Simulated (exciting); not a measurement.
Consider GaN, space group P6_3mc.

```cif
data_structure
_symmetry_space_group_name_H-M 'P 1'
_symmetry_Int_Tables_number 1
_cell_length_a 3.1800
_cell_length_b 3.1800
_cell_length_c 5.1660
_cell_angle_alpha 90.000
_cell_angle_beta 90.000
_cell_angle_gamma 120.000
_cell_volume 45.24
loop_
_atom_site_label
_atom_site_type_symbol
_atom_site_fract_x
_atom_site_fract_y
_atom_site_fract_z
_atom_site_occupancy
Ga1 Ga 0.66667 0.33333 0.50000 1
Ga2 Ga 0.33333 0.66667 0.00000 1
N3 N 0.66667 0.33333 0.87500 1
N4 N 0.33333 0.66667 0.37500 1
```

Absorber: atom 1, with 4 N at 1.94 Å (tetrahedral, site symmetry 3m). Method: exciting, all-electron LAPW+lo, LDA, exchange and screened direct term (singlet BSE), 5×5×3 shifted k points, 18 conduction bands, |G+q| up to 3 bohr⁻¹, full RPA screening with nempty = 40, Lorentzian half width 0.91 eV.

The database entry behind the starting cell differs from later determinations by our own check (about 0.3 % short, ideal inner coordinate), so it need not match the best structure at ambient conditions.

**Question.** What does the Ga K spectrum look like, and is there a bound core exciton?

Bound core exciton? No bright one: the first bright state (over 5 % of the brightest) lies at 1.33 eV from the Kohn–Sham onset and at 0.42 eV from the lowest bare transition of its own mesh; weaker or dark states reach down to 0.27 eV. Maxima (height): 1.9 eV (0.71) and 6.7 eV (1.00).

Energy from the Kohn–Sham onset, core level to the lowest empty state found on the meshes used; Im ε in relative units:

| E (eV) | Im ε |
| --- | --- |
| -5.5 | 0.03 |
| -5.0 | 0.03 |
| -4.5 | 0.03 |
| -4.0 | 0.04 |
| -3.5 | 0.04 |
| -3.0 | 0.05 |
| -2.5 | 0.06 |
| -2.0 | 0.07 |
| -1.5 | 0.08 |
| -1.0 | 0.10 |
| -0.5 | 0.13 |
| 0.0 | 0.19 |
| 0.5 | 0.28 |
| 1.0 | 0.44 |
| 1.5 | 0.63 |
| 2.0 | 0.70 |
| 2.5 | 0.65 |
| 3.0 | 0.60 |
| 3.5 | 0.60 |
| 4.0 | 0.67 |
| 4.5 | 0.75 |
| 5.0 | 0.79 |
| 5.5 | 0.81 |
| 6.0 | 0.88 |
| 6.5 | 0.99 |
| 7.0 | 0.97 |
| 7.5 | 0.85 |
| 8.0 | 0.73 |
| 8.5 | 0.66 |
| 9.0 | 0.62 |
| 9.5 | 0.60 |
| 10.0 | 0.58 |
| 10.5 | 0.55 |
| 11.0 | 0.48 |
| 11.5 | 0.42 |
| 12.0 | 0.39 |
| 12.5 | 0.37 |
| 13.0 | 0.34 |
| 13.5 | 0.33 |
| 14.0 | 0.35 |
| 14.5 | 0.37 |
| 15.0 | 0.40 |
| 15.5 | 0.44 |
| 16.0 | 0.46 |
| 16.5 | 0.47 |
| 17.0 | 0.48 |
| 17.5 | 0.50 |

With 75 k points the binding energies are rough, and fine structure above the first lines is partly noise of the mesh. Exchange and the short-range direct term aren't converged in the kernel cutoff. The zero comes from the unshifted 6×6×3 ground-state mesh; it is exact only where the band minimum lies on that mesh. The Kohn–Sham onset, 10203 eV, is no photon energy (tabulated edge of the element: 10367 eV): the scale needs a rigid shift. Bands and screening come from semilocal DFT, whose small gap overscreens. Vibrations and energy-dependent lifetimes are left out. The structure is a published determination, not relaxed.

Wall times in the study that this comes from, which may hold more runs than are used here (exciting, LDA, LAPW, GaN, 4 atoms), all on 2 MPI ranks of Arm Neoverse V2, shared host:

| run | k-mesh | empty bands | runs | wall time |
| --- | --- | --- | --- | --- |
| SCF | 6×6×3 | – | 2 | 60 to 68 s each |
| core-level BSE | 5×5×3 | 18 | 1 | 18 min |

Each time is that of one step. Some steps read the files of earlier runs, which need not all be listed here.

[Banner, clock and machine lines of the logs are left out without a mark of their own.]

[Logs are printed without paths, hosts, clocks, repeated set-up lines and the standing remarks that a program may print on its own settings, such as how far it seeks lower states.]

[Hosts, paths, dates, database ids (printed as entryN), source tags and the programs' standing remarks are cut or masked in the printed files.]
